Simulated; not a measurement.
# Calculated records

```json
{"subject": "Electron–phonon scattering in Sn (I4_1/amd)", "lattice_ang": [[-2.9858, 2.9858, 1.5941], [2.9858, -2.9858, 1.5941], [2.9858, 2.9858, -1.5941]], "atoms": [["Sn", 0.75, 0.25, 0.5], ["Sn", 0.0, 0.0, 0.0]], "method": "DFT PBE, scalar-relativistic, plane waves, PAW; PAW set soft_1", "program": "unnamed code", "settings_of_one_run": "cutoff 420 eV, 20×20×20 k-mesh, Methfessel-Paxton occupations, smearing width 0.2 eV, 28×28×28 scattering mesh, 4×4×4 q-mesh, PAW set soft 1", "cost": "7 runs, 8.6 min in all on 1 × NVIDIA GB200 with 16 threads of Arm Neoverse V2, shared host (the runs of this entry)", "notes": "In doubt: the program doubts the meshes or the phonons of the coupling sums (in some of the runs), which bears on λ, Tc and transport values. The program’s warnings: vibrations at or below zero. Rows over the melting point describe no crystal. In the run quoted no mode is imaginary at the wavevectors of the 4×4×4 mesh; another run of the session found or stopped at an imaginary mode. In the plain interpolation 0.17 % of the modes are imaginary. A coarser run stopped at an imaginary mode, so the soft modes hang on the meshes. Only scattering by harmonic phonons counts; impurities, grain boundaries and thermal expansion are left out.", "results": {"run": "PBE, q 4×4×4, k 20×20×20, scattering 28×28×28", "coupling_constant_lambda": "0.885", "log_mean_phonon_energy_omega_log": "7.22 meV", "states_at_the_fermi_level": "0.5 states/eV/spin/cell", "drude_plasma_energy": "9.27, 9.27, 8.28 eV (xx, yy, zz)", "change_between_its_two_finest_scattering_meshes": "λ 2 %, resistivity at 300 K 3 %", "time_of_that_run": "5.2 min"}}
```

[Logs are printed without paths, hosts, clocks, repeated set-up lines and the standing remarks that a program may print on its own settings, such as how far it seeks lower states.]

[Hosts, paths, dates, database ids (printed as entryN), source tags and the programs' standing remarks are cut or masked in the printed files.]
